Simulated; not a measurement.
# Angle-resolved view of the (111) face of CsCl-type YCu (slab Y6Cu5), part 4 of 4

Wanted: the bands by layer, the work function or ionisation potential, and valence spectra of the (111) face of CsCl-type YCu (slab Y6Cu5).

DFT, LDA, plane-wave PAW, default files, scalar-relativistic.

So far, work function, upper face (eV): step 3 (relaxation) 2.76; step 4 (bands by layer) 2.75.

## (6) A slab without images along the normal

Cutting the Coulomb interaction along the normal removes the images by another route.

Input file input.yaml:

```yaml
crystal:
  lattice:
    - [4.8905136848, 0.0, 0.0]
    - [2.4452568424, 4.2353090886, 0.0]
    - [0.0, 0.0, 25.9827192565]
  atoms:
    - { symbol: "Y", position: [1.0, 0.0, 0.6825896934] }
    - { symbol: Cu, position: [0.3333333333, 0.3333333333, 0.6459232457] }
    - { symbol: "Y", position: [0.6666666667, 0.6666666667, 0.6099737104] }
    - { symbol: Cu, position: [1.0, 0.0, 0.57684122] }
    - { symbol: "Y", position: [0.3333333333, 0.3333333333, 0.53842061] }
    - { symbol: Cu, position: [0.6666666667, 0.6666666667, 0.5] }
    - { symbol: "Y", position: [1.0, 0.0, 0.46157939] }
    - { symbol: Cu, position: [0.3333333333, 0.3333333333, 0.4228757809] }
    - { symbol: "Y", position: [0.6666666667, 0.6666666667, 0.3899212809] }
    - { symbol: Cu, position: [1.0, 0.0, 0.3540342003] }
    - { symbol: "Y", position: [0.3333333333, 0.3333333333, 0.317179666] }
  periodic: [true, true, false]
kpoints:
  mp_grid: { grid: [12, 12, 1] }
scf:
  occupations: { method: fermi_dirac, width: 0.05 }
  n_extra_bands: 15
hamiltonian:
  xc: lda
  pseudopotentials: { kind: paw }
output:
  forces: true
  write_potential: true
  volumetric_format: []
  dos:
    projected: true
    de: 0.05
    e_range: [-30, 12]
    method: { smearing: { sigma: 0.15, scheme: gaussian } }
```

Launch:

```console
$ dft run input.yaml --threads 4 --pin off --max-ram 14336MiB --backend cpu --events-out ev --progress --plain --runs-dir out
```

Numbers of over 12 decimals in the logs are rounded to 6 here.

Output:

```text
Warning: crystal.periodic: the lattice vector that does not repeat stood 0.000° off the slab's normal, 25.983 Å along it as the deck builds it. The run solves the slab on a vector along the normal, 42.789 Å long, with every atom where it was (on the deck's vector they left 16.49 Å outside them, and the widest stretch free of ions among them is 1.01 Å). A fractional position that the run reports is one of the run's ce [...]
crystal.periodic: the lattice vector that does not repeat stood 0.000° off the slab's normal, 25.983 Å along it as the deck builds it. The run solves the slab on a vector along the normal, 42.789 Å long, with every atom where it was (on the deck's vector they left 16.49 Å outside them, and the widest stretch free of ions among them is 1.01 Å). A fractional position that the run reports is one of the run's cell, which [...]
[...]
Crystal: 11 atoms, lattice volume = 886.275 Å³
Basis set: ecut = 420 eV, 17321 PW (Γ)
Bands: 96, of which v1, the nominal top of the filled ones, is band 81 counted from 1 (80 counted from 0)
Symmetry: 6 space group operations
[...]
k-points: 19 of 144 (time reversal used)
[...]
SCF iter   1: F=—  HF=-55251.038231 eV  |F-HF|=—  |Δ(HF+E_count)|=         —  Δρ=5.80e-3  dr2=5.67e-1  ethr=1.77e-3  ⟨swp⟩=11.4  Hψ=9535  notcnv=0  defer=7
[...]
SCF iter  11: F=-55250.991236 eV  HF=-55250.991236 eV  |F-HF|=1.07e-7  |Δ(HF+E_count)|=   3.66e-8  Δρ=2.58e-6  dr2=6.02e-8  ethr=6.21e-11  ⟨swp⟩=22.9  Hψ=15892  notcnv=0
SCF 1 converged in 11 iterations: F = -55250.991236 eV  dr2 = 6.02e-8
[...]
SCF converged after 11 iterations
Free energy (F): -55250.991236 eV
[...]
Internal energy: -55250.926789 eV  (E = F + TS)
E sigma→0 (E₀):  -55250.959013 eV
Entropy (-TS):   -0.064447 eV (-5.859 meV/atom)
Fermi energy:    -2.752277 eV
[...]
--- Forces (eV/Å), atoms counted from 1 ---
  atom   1  Y      0.00000000     0.00000000    -0.00089078
  atom   2  Cu     0.00000000     0.00000000     0.04869762
  atom   3  Y     -0.00000000     0.00000000    -0.05017906
  atom   4  Cu     0.00000000    -0.00000000    -0.01780940
  atom   5  Y     -0.00000000     0.00000000    -0.18970560
  atom   6  Cu    -0.00000000    -0.00000000    -0.00224404
  atom   7  Y      0.00000000    -0.00000000     0.17684220
  atom   8  Cu     0.00000000     0.00000000     0.02413250
  atom   9  Y      0.00000000    -0.00000000     0.05236108
  atom  10  Cu    -0.00000000    -0.00000000    -0.04851946
  atom  11  Y      0.00000000    -0.00000000     0.00744568
  max |Σ_I F_I| component: 1.31e-4 eV/Å
--- Band table (eV; the first three rows and the last of 19) ---
  k-point 0: bands = [... 77 lower, -3.6851, -3.6851, -2.6801, -2.6801, -2.5625, -2.4843, -2.3577, -2.3577, ... 11 higher]
  k-point 1: bands = [... 77 lower, -3.7509, -3.6266, -2.8853, -2.6451, -2.4679, -2.4555, -2.3626, -2.3600, ... 11 higher]
  k-point 2: bands = [... 77 lower, -3.8160, -3.4571, -3.2109, -2.6969, -2.5517, -2.4765, -2.3622, -2.3412, ... 11 higher]
  k-point 18: bands = [... 77 lower, -3.7840, -3.1930, -3.1915, -2.5118, -2.4226, -2.3231, -2.3226, -1.8820, ... 11 higher]
  the weakly bound empty levels are not read free of the cell's end (no_gap_told)
```

Elapsed: 74 s, on 4 threads of Arm Neoverse V2, shared host; peak memory 2.5 GiB; 4.9 min of CPU time.

This step gave:

```
Fermi energy                                   : -2.752 eV
share of occupied states in no projected shell : 0.0104 of the occupied states in the window
DOS at the Fermi level                         : 8.249 states/eV/cell
work function, upper face                      : 2.753 eV
work function, lower face                      : 2.751 eV
```

The DOS has structure finer than the step of the table below, so its rows give means over 1 eV, whole bins alone (the curve runs from -25.5 to 1.68 eV). Peaks (eV: height): total -23.5: 38.4, -22.4: 42.6, -3.2: 78.6, 0.5: 21.0; Cu 3d -3.2: 74.0; Y 4d -3.5: 3.62, 0.5: 17.6; Y 5s -4.1: 1.22, -3.5: 0.884, -1.2: 1.81, -0.6: 1.36; Cu 4s -4.1: 2.62, -2.5: 1.87, -1.1: 0.485.

* holds the states left over by the projection beside any projected weight of its own, shared among the starred shells. The DOS by E, zero at the Fermi level; means over each step; 7 of 8 lines; values in states/eV/cell:

| E (eV) | total | Cu 3d | Y 4d | Y 5s | Cu 4s | Y 5p* | Cu 4p* |
| --- | --- | --- | --- | --- | --- | --- | --- |
| -25 | 0 | 0 | 0 | 0 | 0 | 0 | 0 |
| -24 | 5.45 | 0.00676 | 0.0208 | 0.0103 | 0.0255 | 0 | 8.3e-5 |
| -23 | 19.6 | 0.0354 | 0.133 | 0.0632 | 0.126 | 0 | 4.6e-4 |
| -22 | 10.9 | 0.0183 | 0.0591 | 0.0272 | 0.0179 | 0 | 1.8e-4 |
| -21 | 0 | 0 | 0 | 0 | 0 | 0 | 0 |
| -20 | 0 | 0 | 0 | 0 | 0 | 0 | 0 |
| -19 | 0 | 0 | 0 | 0 | 0 | 0 | 0 |
| -18 | 0 | 0 | 0 | 0 | 0 | 0 | 0 |
| -17 | 0 | 0 | 0 | 0 | 0 | 0 | 0 |
| -16 | 0 | 0 | 0 | 0 | 0 | 0 | 0 |
| -15 | 0 | 0 | 0 | 0 | 0 | 0 | 0 |
| -14 | 0 | 0 | 0 | 0 | 0 | 0 | 0 |
| -13 | 0 | 0 | 0 | 0 | 0 | 0 | 0 |
| -12 | 0 | 0 | 0 | 0 | 0 | 0 | 0 |
| -11 | 0 | 0 | 0 | 0 | 0 | 0 | 0 |
| -10 | 0 | 0 | 0 | 0 | 0 | 0 | 0 |
| -9 | 0 | 0 | 0 | 0 | 0 | 0 | 0 |
| -8 | 0 | 0 | 0 | 0 | 0 | 0 | 0 |
| -7 | 0.00526 | 0 | 2.4e-5 | 0.00304 | 0.00214 | 4.8e-5 | 4.9e-6 |
| -6 | 0.660 | 0.00247 | 0.0111 | 0.360 | 0.273 | 0.0124 | 9.6e-4 |
| -5 | 1.84 | 0.0801 | 0.150 | 0.784 | 0.762 | 0.0555 | 0.00431 |
| -4 | 14.0 | 8.88 | 2.33 | 0.873 | 1.75 | 0.150 | 0.0215 |
| -3 | 41.1 | 37.2 | 2.19 | 0.655 | 0.936 | 0.165 | 0.0477 |
| -2 | 4.16 | 1.38 | 1.51 | 0.603 | 0.555 | 0.0697 | 0.0396 |
| -1 | 7.04 | 0.575 | 4.27 | 1.40 | 0.265 | 0.306 | 0.227 |
| 0 | 11.7 | 0.712 | 8.67 | 0.768 | 0.288 | 0.687 | 0.536 |
| 1 | 11.1 | 0.384 | 8.71 | 0.538 | 0.235 | 0.700 | 0.554 |

Simulated valence spectra by photon energy, shown to 13 eV, since a deeper line would dwarf them at some energies; the 100 % can be that line's tail at the edge; this run's widths, added to any smearing of the DOS itself: Gaussian 0.45 eV, Lorentzian 0.05 eV plus 0.03 an eV of depth. Intensity against binding energy, zero at the Fermi level; values in % of the maximum within 13 eV:

| binding energy (eV) | 21.2 eV | 100 eV | 1253.6 eV | 1486.7 eV | 5414.7 eV |
| --- | --- | --- | --- | --- | --- |
| -1.0 | 0.475 | 0.146 | 0.216 | 0.230 | 0.518 |
| -0.5 | 1.40 | 0.215 | 0.382 | 0.409 | 0.887 |
| 0.0 | 25.1 | 1.08 | 3.78 | 4.11 | 9.18 |
| 0.5 | 45.6 | 1.99 | 7.00 | 7.63 | 18.1 |
| 1.0 | 37.9 | 2.12 | 6.41 | 6.99 | 17.8 |
| 1.5 | 22.9 | 2.00 | 4.64 | 5.02 | 13.0 |
| 2.0 | 14.6 | 3.89 | 5.46 | 5.72 | 11.7 |
| 2.5 | 28.3 | 17.0 | 19.1 | 19.5 | 29.5 |
| 3.0 | 77.0 | 78.4 | 78.5 | 78.5 | 80.8 |
| 3.5 | 83.6 | 74.9 | 76.3 | 76.5 | 80.4 |
| 4.0 | 31.9 | 16.2 | 19.2 | 19.8 | 34.5 |
| 4.5 | 9.42 | 3.43 | 4.99 | 5.37 | 16.6 |
| 5.0 | 2.80 | 1.16 | 2.01 | 2.26 | 10.4 |
| 5.5 | 1.28 | 0.611 | 1.19 | 1.37 | 7.36 |
| 6.0 | 0.644 | 0.375 | 0.724 | 0.838 | 4.50 |
| 6.5 | 0.384 | 0.251 | 0.424 | 0.478 | 2.08 |
| 7.0 | 0.264 | 0.181 | 0.278 | 0.306 | 0.987 |
| 7.5 | 0.201 | 0.140 | 0.228 | 0.253 | 0.823 |
| 8.0 | 0.159 | 0.112 | 0.200 | 0.224 | 0.776 |
| 8.5 | 0.129 | 0.0923 | 0.182 | 0.208 | 0.767 |
| 9.0 | 0.107 | 0.0776 | 0.171 | 0.198 | 0.778 |
| 9.5 | 0.0908 | 0.0665 | 0.165 | 0.194 | 0.803 |
| 10.0 | 0.0778 | 0.0579 | 0.163 | 0.193 | 0.841 |
| 10.5 | 0.0675 | 0.0511 | 0.164 | 0.196 | 0.889 |
| 11.0 | 0.0591 | 0.0458 | 0.167 | 0.202 | 0.949 |
| 11.5 | - | 0.0416 | 0.173 | 0.211 | 1.02 |
| 12.0 | - | 0.0382 | 0.181 | 0.223 | 1.10 |
| 12.5 | - | 0.0356 | 0.192 | 0.238 | 1.20 |

The planar mean, electrostatic potential oscillates, so the rows of the table below give means over windows of 1 Å about each position, cut where the curve ends. Its maxima inside the range that stand out by 2 % of the span (Å: eV): 9.2: -7.50, 10.1: -7.22, 12.0: -6.65, 12.9: -6.83, 14.0: -6.67, 15.9: -7.18, 16.8: -7.53. Its minima: 8.8: -8.10, 9.7: -7.88, 10.7: -8.54, 12.6: -7.25, 13.4: -7.26, 15.3: -8.55, 16.3: -7.89, 17.2: -8.13.

From the Fermi level. Planar mean, electrostatic potential against z; means over each step:

| z (Å) | planar mean, electrostatic potential (eV) |
| --- | --- |
| 0 | 2.75 |
| 1 | 2.75 |
| 2 | 2.75 |
| 3 | 2.75 |
| 4 | 2.75 |
| 5 | 2.72 |
| 6 | 2.49 |
| 7 | 0.958 |
| 8 | -5.14 |
| 9 | -7.78 |
| 10 | -7.67 |
| 11 | -7.94 |
| 12 | -6.95 |
| 13 | -7.07 |
| 14 | -6.98 |
| 15 | -7.97 |
| 16 | -7.64 |
| 17 | -7.80 |
| 18 | -5.01 |
| 19 | 1.04 |
| 20 | 2.50 |
| 21 | 2.72 |
| 22 | 2.75 |
| 23 | 2.75 |
| 24 | 2.75 |
| 25 | 2.75 |
| 26 | 2.75 |
| 27 | 2.75 |
| 28 | 2.75 |
| 29 | 2.75 |
| 30 | 2.75 |
| 31 | 2.75 |
| 32 | 2.75 |
| 33 | 2.75 |
| 34 | 2.75 |
| 35 | 2.75 |
| 36 | 2.75 |
| 37 | 2.75 |
| 38 | 2.75 |
| 39 | 2.75 |
| 40 | 2.75 |
| 41 | 2.75 |
| 42 | 2.75 |

Spectra as before, but with a recipe of its own (widths, and in some runs the light), which changes peak heights and what is resolved: Gaussian 0.45 eV, Lorentzian 0.05 eV plus 0.03 times the binding energy, linear light, analyser at 54.7°, emission 0° from the normal, Fermi edge at 77 K; some photon energies differ too.

The two runs compared:

| quantity | this run | base run | difference |
| --- | --- | --- | --- |
| work function, upper face (eV) | 2.7533 | 2.7524 | 9.0e-4 |
| work function, lower face (eV) | 2.7513 | 2.7524 | -0.00110 |
| DOS at the Fermi level (states/eV/cell) | 8.2495 | 8.2496 | -1.0e-4 |

The work function move by 0.00 eV at most against the base run, so this change doesn't matter for them.

## (7) Maps in the surface zone

Analysers record intensity over the zone at fixed energy, so the same weights are taken on a square grid of wave vectors.

Changes to input.yaml since step 6:

```diff
@@ -17,3 +17,2 @@
     - { symbol: "Y", position: [0.3333333333, 0.3333333333, 0.317179666] }
-  periodic: [true, true, false]
 kpoints:
@@ -30,6 +29,18 @@
   volumetric_format: []
-  dos:
-    projected: true
-    de: 0.05
-    e_range: [-30, 12]
-    method: { smearing: { sigma: 0.15, scheme: gaussian } }
+  eigenstates:
+    kpoints:
+      - [0.2839185, 0.0218145, 0.0]
+      - [0.3555267, 0.0576186, 0.0]
+      - [0.4271348, 0.0934227, 0.0]
+      - [0.498743, 0.1292267, 0.0]
+      - [-0.4296489, 0.1650308, 0.0]
+      - [-0.3580407, 0.2008349, 0.0]
+      # [... 115 more points ...]
+      - [-0.0716081, -0.0358041, 0.0]
+      - [0.0, 0.0, 0.0]
+    e_range: [-3.0, 1.5]
+    unfold:
+      supercell_matrix: [[1, 0, 0], [0, 1, 0], [0, 0, 1]]
+      layers:
+        axis: 3
+        edges: [0.163231, 0.406398, 0.410702, 0.589067, 0.593407, 0.836538]
```

Output:

```text
[...]
Crystal: 11 atoms, lattice volume = 538.176 Å³
Basis set: ecut = 420 eV, 10545 PW (Γ)
Bands: 96, of which v1, the nominal top of the filled ones, is band 81 counted from 1 (80 counted from 0)
Symmetry: 6 space group operations
[...]
k-points: 19 of 144 (time reversal used)
[...]
SCF iter   1: F=—  HF=-55251.049189 eV  |F-HF|=—  |Δ(HF+E_count)|=         —  Δρ=7.45e-3  dr2=5.30e-1  ethr=1.77e-3  ⟨swp⟩=7.5  Hψ=7045  notcnv=0  defer=3
[...]
SCF iter  11: F=-55250.991202 eV  HF=-55250.991202 eV  |F-HF|=6.72e-8  |Δ(HF+E_count)|=   3.08e-8  Δρ=4.30e-6  dr2=6.90e-8  ethr=6.21e-11  ⟨swp⟩=16.8  Hψ=12902  notcnv=0
SCF 1 converged in 11 iterations: F = -55250.991202 eV  dr2 = 6.90e-8
[...]
SCF converged after 11 iterations
Free energy (F): -55250.991202 eV
[...]
Internal energy: -55250.926754 eV  (E = F + TS)
E sigma→0 (E₀):  -55250.958978 eV
Entropy (-TS):   -0.064447 eV (-5.859 meV/atom)
Fermi energy:    3.778750 eV
[...]
--- Forces (eV/Å), atoms counted from 1 ---
  atom   1  Y      0.00000000    -0.00000000    -0.00111949
  atom   2  Cu     0.00000000    -0.00000000     0.04875661
  atom   3  Y     -0.00000000    -0.00000000    -0.05006806
  atom   4  Cu    -0.00000000     0.00000000    -0.01779398
  atom   5  Y      0.00000000    -0.00000000    -0.18963680
  atom   6  Cu    -0.00000000     0.00000000    -0.00228321
  atom   7  Y      0.00000000     0.00000000     0.17682818
  atom   8  Cu     0.00000000    -0.00000000     0.02405406
  atom   9  Y      0.00000000     0.00000000     0.05215591
  atom  10  Cu    -0.00000000    -0.00000000    -0.04845274
  atom  11  Y     -0.00000000     0.00000000     0.00748305
  max |Σ_I F_I| component: 7.65e-5 eV/Å
--- Band table (eV; the first three rows and the last of 19) ---
  k-point 0: bands = [... 77 lower, 2.8459, 2.8459, 3.8509, 3.8509, 3.9683, 4.0471, 4.1733, 4.1733, ... 11 higher]
  k-point 1: bands = [... 77 lower, 2.7802, 2.9044, 3.6457, 3.8859, 4.0630, 4.0757, 4.1684, 4.1710, ... 11 higher]
  k-point 2: bands = [... 77 lower, 2.7150, 3.0739, 3.3201, 3.8341, 3.9793, 4.0545, 4.1688, 4.1898, ... 11 higher]
  k-point 18: bands = [... 77 lower, 2.7470, 3.3380, 3.3395, 4.0192, 4.1084, 4.2079, 4.2085, 4.6491, ... 11 higher]
```

Wall time 4.3 min (4 threads); peak memory 3.4 GiB.

This step gave:

* Fermi energy: 3.779 eV
* work function, upper face: 2.752 eV
* work function, lower face: 2.752 eV

A(k, E = +0.00 eV), top over kx and ky. Zero: Fermi level; centre [0, 0, 0]; axes [1, 0, 0], [0, 1, 0].

Ten even steps from '0' (1.04 eV⁻¹) to '9' (2.38 eV⁻¹):
```
133542211474112245331
010220125999521022010
000110015999510011000
011220124898421022110
134643211474112346431
268994001222100499862
259995210000012599952
048986200121002689840
234533112222211335432
102201012353210102201
001100012565210001100
102201012353210102201
234533112222211335432
048986200121002689840
259995210000012599952
268994001222100499862
134643211474112346431
011220124898421022110
000110015999510011000
010220125999521022010
133542211474112245331
```
Columns: kx (Å⁻¹) from -0.92 to 0.92; rows upwards: ky (Å⁻¹) from -0.92 to 0.92.

A(k, E = -0.50 eV), top over kx and ky. Zero: Fermi level; centre [0, 0, 0]; axes [1, 0, 0], [0, 1, 0].

Ten even steps from '0' (0.55 eV⁻¹) to '9' (1.73 eV⁻¹):
```
797424236777632424797
676544243535342445676
555224443414344422555
677544243636342445776
897424236888632424798
995454656989656454599
873137865676568731378
645459964444469954546
242479863111368974242
244567642000246765442
452255541000145552254
244567642000246765442
242479863111368974242
645459964444469954546
873137865676568731378
995454656989656454599
897424236888632424798
677544243636342445776
555224443414344422555
676544243535342445676
797424236777632424797
```
Columns: kx (Å⁻¹) from -0.92 to 0.92; rows upwards: ky (Å⁻¹) from -0.92 to 0.92.

Levels are drawn here with a half width of 0.2 eV, so heights of A(k,E) don't compare between steps with other widths.

In the map at +0.00 eV the intensity peaks 0.83 Å⁻¹ from the map's centre (the map runs past the first zone), and 100 % of the points pass 30 % of that peak; the grid step of 0.09 Å⁻¹ is coarse against sharp contours.

## (8) Results

- work function: 2.75 eV
- Cu 3d centre of the filled part above −10 eV, from the plotted curve, middle: -3.18 eV
- Y 4d centre of the filled part above −10 eV, from the plotted curve, middle: -2.03 eV
- Y 4d centre of the filled part above −10 eV, from the plotted curve, layer 1: -1.52 eV
- Y 4d centre of the filled part above −10 eV, from the plotted curve, layer 3: -1.90 eV
- Y core shifts among the listed atoms, from the last listed one: -0.10 to +0.77 eV

The Fermi level of the (111) face of CsCl-type YCu (slab Y6Cu5) lies 2.75 eV below the vacuum. Only the strongest levels a point were stored, too few to count surface states. Core shifts: Y -0.10 to +0.77 eV. Among the sites run, the most bound Y 3d level is that of Y1 (layer 1), bonded to 4 Cu and 3 Y; the least bound, 0.87 eV shallower, that of Y3 (layer 3), bonded to 7 Cu and 6 Y. At 21.2 eV the valence spectrum has its highest listed peaks within 10.8 eV at 0.3 eV (Y 4d), 2.5 eV (Y 4d) and 3.2 eV (Cu 3d). At 1486.7 eV the valence spectrum has its highest listed peak within 13 eV at 3.2 eV (Cu 3d), and the deeper Y 4p line at 22.5 eV is higher still (without the spin–orbit splitting that a measurement shows). The shell named is the one with most of the intensity, cross sections included, not always the one with most states there. With Coulomb interaction cut along the normal, the work function stays within 0.02 eV. The structure comes from a computed Materials Project entry, not from a measurement. Small or evenly spaced maxima in the DOS and spectra can be ripples of the k-mesh or the slab's few quantum-well levels. The slab's own atoms span 9.5 Å, so bulk bands appear as a few quantum-well levels, and states of the two faces can mix.

[Logs are printed without paths, hosts, clocks, repeated set-up lines and the standing remarks that a program may print on its own settings, such as how far it seeks lower states.]

[Hosts, paths, dates, database ids (printed as entryN), source tags and the programs' standing remarks are cut or masked in the printed files.]

[Maps of the electrostatic potential energy from the program leave out the sawtooth potential of an applied field or a dipole correction, so their vacuum need not be flat; work functions include it.]
